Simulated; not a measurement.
# PbF2 (Fm-3m): the host for defect calculations, part 2 of 3

Before any defect goes in: PbF2 (Fm-3m) at rest, and how it screens a charge.

Plane-wave PAW DFT, PBE; relaxation of the host's cell and atoms; PAW set soft_1 (the session's first sound run).

So far, mean electronic dielectric tensor: step 3 (dielectric tensors of the host) 3.35.

### Step 4. Defect free supercell relaxed in its symmetry

This cell, the one that will hold the defects, is built from the relaxed host. Its coarser k-points can move the atoms a little, so it is relaxed from the symmetric sites, as the reference for the test of stability.

This step: plane-wave PAW DFT, PBE; relaxation of the defect-free supercell in its symmetry; PAW set soft_1.

System of this step: PbF2 (Fm-3m). It takes space group Fm-3m (No. 225, cubic). The conventional cell has a = 6.000 Å, b = 6.000 Å, c = 6.000 Å, α = 90.00°, β = 90.00°, γ = 90.00°. Nearest to Pb lie 8 F at 2.60 Å. Nearest to F lie 4 Pb at 2.60 Å. Farther neighbours and most contacts between anions are not listed.

The input, pristine.symmetric/input.yaml:

```yaml
crystal:
  lattice:
    - [0.0, 6.0003329297, 6.0003329297]
    - [6.0003329297, 0.0, 6.0003329297]
    - [9.0004993945, 9.0004993945, 0.0]
  atoms:
    - { symbol: Pb, position: [0.0, 0.0, 0.0] }
    - { symbol: F, position: [0.375, 0.375, 0.25] }
    - { symbol: F, position: [0.125, 0.125, 0.0833333333] }
    - { symbol: Pb, position: [0.0, 0.0, 0.3333333333] }
    - { symbol: F, position: [0.375, 0.375, 0.5833333333] }
    - { symbol: F, position: [0.125, 0.125, 0.4166666667] }
    - { symbol: Pb, position: [0.0, 0.0, 0.6666666667] }
    - { symbol: F, position: [0.375, 0.375, 0.9166666667] }
    - { symbol: F, position: [0.125, 0.125, 0.75] }
    - { symbol: Pb, position: [0.0, 0.5, 0.0] }
    - { symbol: F, position: [0.375, 0.875, 0.25] }
    - { symbol: F, position: [0.125, 0.625, 0.0833333333] }
    - { symbol: Pb, position: [0.0, 0.5, 0.3333333333] }
    - { symbol: F, position: [0.375, 0.875, 0.5833333333] }
    - { symbol: F, position: [0.125, 0.625, 0.4166666667] }
    - { symbol: Pb, position: [0.0, 0.5, 0.6666666667] }
    - { symbol: F, position: [0.375, 0.875, 0.9166666667] }
    - { symbol: F, position: [0.125, 0.625, 0.75] }
    - { symbol: Pb, position: [0.5, 0.0, 0.0] }
    - { symbol: F, position: [0.875, 0.375, 0.25] }
    - { symbol: F, position: [0.625, 0.125, 0.0833333333] }
    - { symbol: Pb, position: [0.5, 0.0, 0.3333333333] }
    - { symbol: F, position: [0.875, 0.375, 0.5833333333] }
    - { symbol: F, position: [0.625, 0.125, 0.4166666667] }
    - { symbol: Pb, position: [0.5, 0.0, 0.6666666667] }
    - { symbol: F, position: [0.875, 0.375, 0.9166666667] }
    - { symbol: F, position: [0.625, 0.125, 0.75] }
    - { symbol: Pb, position: [0.5, 0.5, 0.0] }
    - { symbol: F, position: [0.875, 0.875, 0.25] }
    - { symbol: F, position: [0.625, 0.625, 0.0833333333] }
    - { symbol: Pb, position: [0.5, 0.5, 0.3333333333] }
    - { symbol: F, position: [0.875, 0.875, 0.5833333333] }
    - { symbol: F, position: [0.625, 0.625, 0.4166666667] }
    - { symbol: Pb, position: [0.5, 0.5, 0.6666666667] }
    - { symbol: F, position: [0.875, 0.875, 0.9166666667] }
    - { symbol: F, position: [0.625, 0.625, 0.75] }
basis:
  ecutwfc: 420
  xc_grid: 2
hamiltonian:
  xc: pbe
  pseudopotentials: { kind: paw, paw: { folder: soft_1 } }
kpoints:
  mp_grid: { grid: [1, 1, 1] }
scf:
  occupations: { method: fermi_dirac, width: 0.01 }
  max_iter: 100
  lower_state_search: "off"
output:
  forces: true
relax:
  f_tol: 0.015
  max_steps: 60
  escape_saddle: false
checkpoint:
  write: "../pristine.symmetric.run"
  compress: false
  write_wavefunctions: false
  write_every: 100000
```

Started as:

```console
$ dft run input.yaml --threads 4 --pin off --max-ram 17899MiB --backend cpu --events-out ev --progress --plain --runs-dir out
```

Numbers of over 12 decimals in the logs are rounded to 6 here.

The program printed:

```text
[...]
Crystal: 36 atoms, lattice volume = 648.108 Å³
Basis set: ecut = 420 eV, 12657 PW (Γ), exchange–correlation on 120×120×180 points (8 copies of the dense FFT grid, shifted against one another)
Bands: 204, of which v1, the nominal top of the filled ones, is band 168 counted from 1 (167 counted from 0)
Symmetry: 48 space group operations
[...]
k-points: 1
[...]
SCF iter   1: F=—  HF=-162333.263914 eV  |F-HF|=—  |Δ(HF+E_count)|=         —  Δρ=7.26e-2  dr2=2.80e1  ethr=3.10e-3  ⟨swp⟩=7.0  Hψ=764  notcnv=0
[...]
SCF iter   8: F=-162325.285526 eV  HF=-162325.285523 eV  |F-HF|=2.41e-6  |Δ(HF+E_count)|=   5.94e-5  Δρ=5.93e-6  dr2=2.40e-7  ethr=1.67e-9  ⟨swp⟩=5.0  Hψ=710  notcnv=0
SCF 1 converged in 8 iterations: F = -162325.285526 eV  dr2 = 2.40e-7
[...]
relax step   1: F+E_penalty+E_count = -162325.28552552 eV  Δ(F+E_penalty+E_count) = +0.000e0 eV  max|allowed force component| = 4.344e-2 eV/Å  Δτ_max = 0.0000 Å  (8 SCF iters, dr2 threshold 5.63e-6 eV, accepted)
[...]
relax step   2: F+E_penalty+E_count = -162325.29314476 eV  Δ(F+E_penalty+E_count) = -7.619e-3 eV  max|allowed force component| = 3.132e-2 eV/Å  Δτ_max = 0.0302 Å  (7 SCF iters, accepted)
SCF iter   1: F=—  HF=-162325.301779 eV  |F-HF|=—  |Δ(HF+E_count)|=         —  Δρ=1.01e-3  dr2=2.13e-3  ethr=6.42e-6  ⟨swp⟩=6.0  Hψ=435  notcnv=0  defer=29
[...]
SCF iter   6: F=-162325.300992 eV  HF=-162325.300992 eV  |F-HF|=2.60e-8  |Δ(HF+E_count)|=   5.81e-7  Δρ=1.42e-6  dr2=1.16e-8  ethr=2.98e-11  ⟨swp⟩=4.0  Hψ=601  notcnv=0
SCF 3 converged in 6 iterations: F = -162325.300992 eV  dr2 = 1.16e-8
relax step   3: F+E_penalty+E_count = -162325.30099166 eV  Δ(F+E_penalty+E_count) = -7.847e-3 eV  max|allowed force component| = 6.442e-4 eV/Å  Δτ_max = 0.0122 Å  (6 SCF iters, accepted)
SCF converged after 6 iterations
Free energy (F): -162325.300992 eV
[...]
Internal energy: -162325.300992 eV  (E = F + TS)
E sigma→0 (E₀):  -162325.300992 eV
Fermi energy:    6.782375 eV
[...]
--- Forces (eV/Å), atoms counted from 1 ---
  atom   1  Pb    -0.00000000    -0.00000000    -0.00000000
  atom   2  F      0.00064423     0.00064423    -0.00063527
  atom   3  F     -0.00064423    -0.00064423     0.00063527
  atom   4  Pb    -0.00000000     0.00000000    -0.00000000
  atom   5  F      0.00064423     0.00064423    -0.00063527
  atom   6  F     -0.00064423    -0.00064423     0.00063527
  atom   7  Pb    -0.00000000    -0.00000000    -0.00000000
  atom   8  F      0.00064423     0.00064423    -0.00063527
  atom   9  F     -0.00064423    -0.00064423     0.00063527
  atom  10  Pb    -0.00000000    -0.00000000    -0.00000000
  atom  11  F      0.00064423     0.00064423    -0.00063527
  atom  12  F     -0.00064423    -0.00064423     0.00063527
  atom  13  Pb    -0.00000000    -0.00000000    -0.00000000
  atom  14  F      0.00064423     0.00064423    -0.00063527
  atom  15  F     -0.00064423    -0.00064423     0.00063527
  atom  16  Pb    -0.00000000     0.00000000    -0.00000000
  atom  17  F      0.00064423     0.00064423    -0.00063527
  atom  18  F     -0.00064423    -0.00064423     0.00063527
  atom  19  Pb    -0.00000000     0.00000000     0.00000000
  atom  20  F      0.00064423     0.00064423    -0.00063527
  atom  21  F     -0.00064423    -0.00064423     0.00063527
  atom  22  Pb    -0.00000000    -0.00000000     0.00000000
  atom  23  F      0.00064423     0.00064423    -0.00063527
  atom  24  F     -0.00064423    -0.00064423     0.00063527
  atom  25  Pb    -0.00000000    -0.00000000     0.00000000
  atom  26  F      0.00064423     0.00064423    -0.00063527
  atom  27  F     -0.00064423    -0.00064423     0.00063527
  atom  28  Pb    -0.00000000     0.00000000    -0.00000000
  atom  29  F      0.00064423     0.00064423    -0.00063527
  atom  30  F     -0.00064423    -0.00064423     0.00063527
  atom  31  Pb    -0.00000000     0.00000000    -0.00000000
  atom  32  F      0.00064423     0.00064423    -0.00063527
  atom  33  F     -0.00064423    -0.00064423     0.00063527
  atom  34  Pb    -0.00000000     0.00000000     0.00000000
  atom  35  F      0.00064423     0.00064423    -0.00063527
  atom  36  F     -0.00064423    -0.00064423     0.00063527
  max |Σ_I F_I| component: 1.19e-18 eV/Å
--- Relaxed structure (3 steps of the walk, 3 accepted, 0 SCFs on fresh bases) ---
  F+E_penalty+E_count = -162325.30099166 eV   max|allowed force component| = 6.442e-4 eV/Å
  atoms:
    - { symbol: Pb, position: [3.8748038695202513e-19, 0, -4.296414653274304e-19] }
    - { symbol: F, position: [0.375909, 0.375909, 0.248267] }
    - { symbol: F, position: [0.124091, 0.124091, 0.085066] }
    - { symbol: Pb, position: [2.0679005106766102e-19, 2.0679005106766102e-19, 0.333333] }
    - { symbol: F, position: [0.375909, 0.375909, 0.581600] }
    - { symbol: F, position: [0.124091, 0.124091, 0.418400] }
    - { symbol: Pb, position: [2.0679005106766097e-19, 2.0679005106766097e-19, 0.666667] }
    - { symbol: F, position: [0.375909, 0.375909, 0.914934] }
    - { symbol: F, position: [0.124091, 0.124091, 0.751733] }
    - { symbol: Pb, position: [0.0, 0.500000, 0.0] }
    - { symbol: F, position: [0.375909, 0.875909, 0.248267] }
    - { symbol: F, position: [0.124091, 0.624091, 0.085066] }
    - { symbol: Pb, position: [-2.7755575615628914e-17, 0.5, 0.333333] }
    - { symbol: F, position: [0.375909, 0.875909, 0.581600] }
    - { symbol: F, position: [0.124091, 0.624091, 0.418400] }
    - { symbol: Pb, position: [-2.7755575615628914e-17, 0.5, 0.666667] }
    - { symbol: F, position: [0.375909, 0.875909, 0.914934] }
    - { symbol: F, position: [0.124091, 0.624091, 0.751733] }
    - { symbol: Pb, position: [0.500000, 0.0, 0.0] }
    - { symbol: F, position: [0.875909, 0.375909, 0.248267] }
    - { symbol: F, position: [0.624091, 0.124091, 0.085066] }
    - { symbol: Pb, position: [0.5, -2.7755575615628914e-17, 0.333333] }
    - { symbol: F, position: [0.875909, 0.375909, 0.581600] }
    - { symbol: F, position: [0.624091, 0.124091, 0.418400] }
    - { symbol: Pb, position: [0.5, -2.7755575615628914e-17, 0.666667] }
    - { symbol: F, position: [0.875909, 0.375909, 0.914934] }
    - { symbol: F, position: [0.624091, 0.124091, 0.751733] }
    - { symbol: Pb, position: [0.500000, 0.500000, 0.0] }
    - { symbol: F, position: [0.875909, 0.875909, 0.248267] }
    - { symbol: F, position: [0.624091, 0.624091, 0.085066] }
    - { symbol: Pb, position: [0.500000, 0.500000, 0.333333] }
    - { symbol: F, position: [0.875909, 0.875909, 0.581600] }
    - { symbol: F, position: [0.624091, 0.624091, 0.418400] }
    - { symbol: Pb, position: [0.500000, 0.500000, 0.666667] }
    - { symbol: F, position: [0.875909, 0.875909, 0.914934] }
    - { symbol: F, position: [0.624091, 0.624091, 0.751733] }
```

Elapsed: 5.5 s, on 4 threads of Arm Neoverse V2, shared host; peak memory 0.76 GiB; 20 s of CPU time.

Relaxation path:

| step | energy less that of the first step (eV) | largest force component (eV/Å) |
| --- | --- | --- |
| 1 | 0.0000 | 0.0434 |
| 2 | -0.0076 | 0.0313 |
| 3 | -0.0155 | 0.0006 |

The run keeps the 48 symmetry operations that it works with, so distortions that break them were not tested.

The atoms that moved most (Å):

| atom | dx | dy | dz | length |
| --- | --- | --- | --- | --- |
| F32 | -0.010 | -0.010 | 0.011 | 0.018 |
| F35 | -0.010 | -0.010 | 0.011 | 0.018 |
| F26 | -0.010 | -0.010 | 0.011 | 0.018 |
| F17 | -0.010 | -0.010 | 0.011 | 0.018 |
| F5 | -0.010 | -0.010 | 0.011 | 0.018 |
| F8 | -0.010 | -0.010 | 0.011 | 0.018 |
| F23 | -0.010 | -0.010 | 0.011 | 0.018 |
| F14 | -0.010 | -0.010 | 0.011 | 0.018 |

The relaxed structure:

```xyz
36
Lattice="0.0000 6.0003 6.0003 6.0003 0.0000 6.0003 9.0005 9.0005 0.0000" Properties=species:S:1:pos:R:3 pbc="T T T"
Pb    0.0000    0.0000    0.0000
F     4.4901    4.4901    4.5112
F     1.5102    1.5102    1.4892
Pb    3.0002    3.0002    0.0000
F     7.4903    7.4903    4.5112
F     4.5104    4.5104    1.4892
Pb    6.0003    6.0003    0.0000
F    10.4904   10.4904    4.5112
F     7.5106    7.5106    1.4892
Pb    3.0002    0.0000    3.0002
F     7.4903    4.4901    7.5113
F     4.5104    1.5102    4.4893
Pb    6.0003    3.0002    3.0002
F    10.4904    7.4903    7.5113
F     7.5106    4.5104    4.4893
Pb    9.0005    6.0003    3.0002
F    13.4906   10.4904    7.5113
F    10.5107    7.5106    4.4893
Pb    0.0000    3.0002    3.0002
F     4.4901    7.4903    7.5113
F     1.5102    4.5104    4.4893
Pb    3.0002    6.0003    3.0002
F     7.4903   10.4904    7.5113
F     4.5104    7.5106    4.4893
Pb    6.0003    9.0005    3.0002
F    10.4904   13.4906    7.5113
F     7.5106   10.5107    4.4893
Pb    3.0002    3.0002    6.0003
F     7.4903    7.4903   10.5115
F     4.5104    4.5104    7.4895
Pb    6.0003    6.0003    6.0003
F    10.4904   10.4904   10.5115
F     7.5106    7.5106    7.4895
Pb    9.0005    9.0005    6.0003
F    13.4906   13.4906   10.5115
F    10.5107   10.5107    7.4895
```

The relaxation ends 0.4 meV an atom lower, with a largest force component of 6.4e-4 eV/Å.

[end of part 2 of 3]

[Logs are printed without paths, hosts, clocks, repeated set-up lines and the standing remarks that a program may print on its own settings, such as how far it seeks lower states.]

[Hosts, paths, dates, database ids (printed as entryN), source tags and the programs' standing remarks are cut or masked in the printed files.]

[Runs of the host that timed out are not shown.]

[For some hosts the program warned that the k-mesh of the response run may be too coarse for force constants and the static dielectric constant; such warnings are not always shown.]
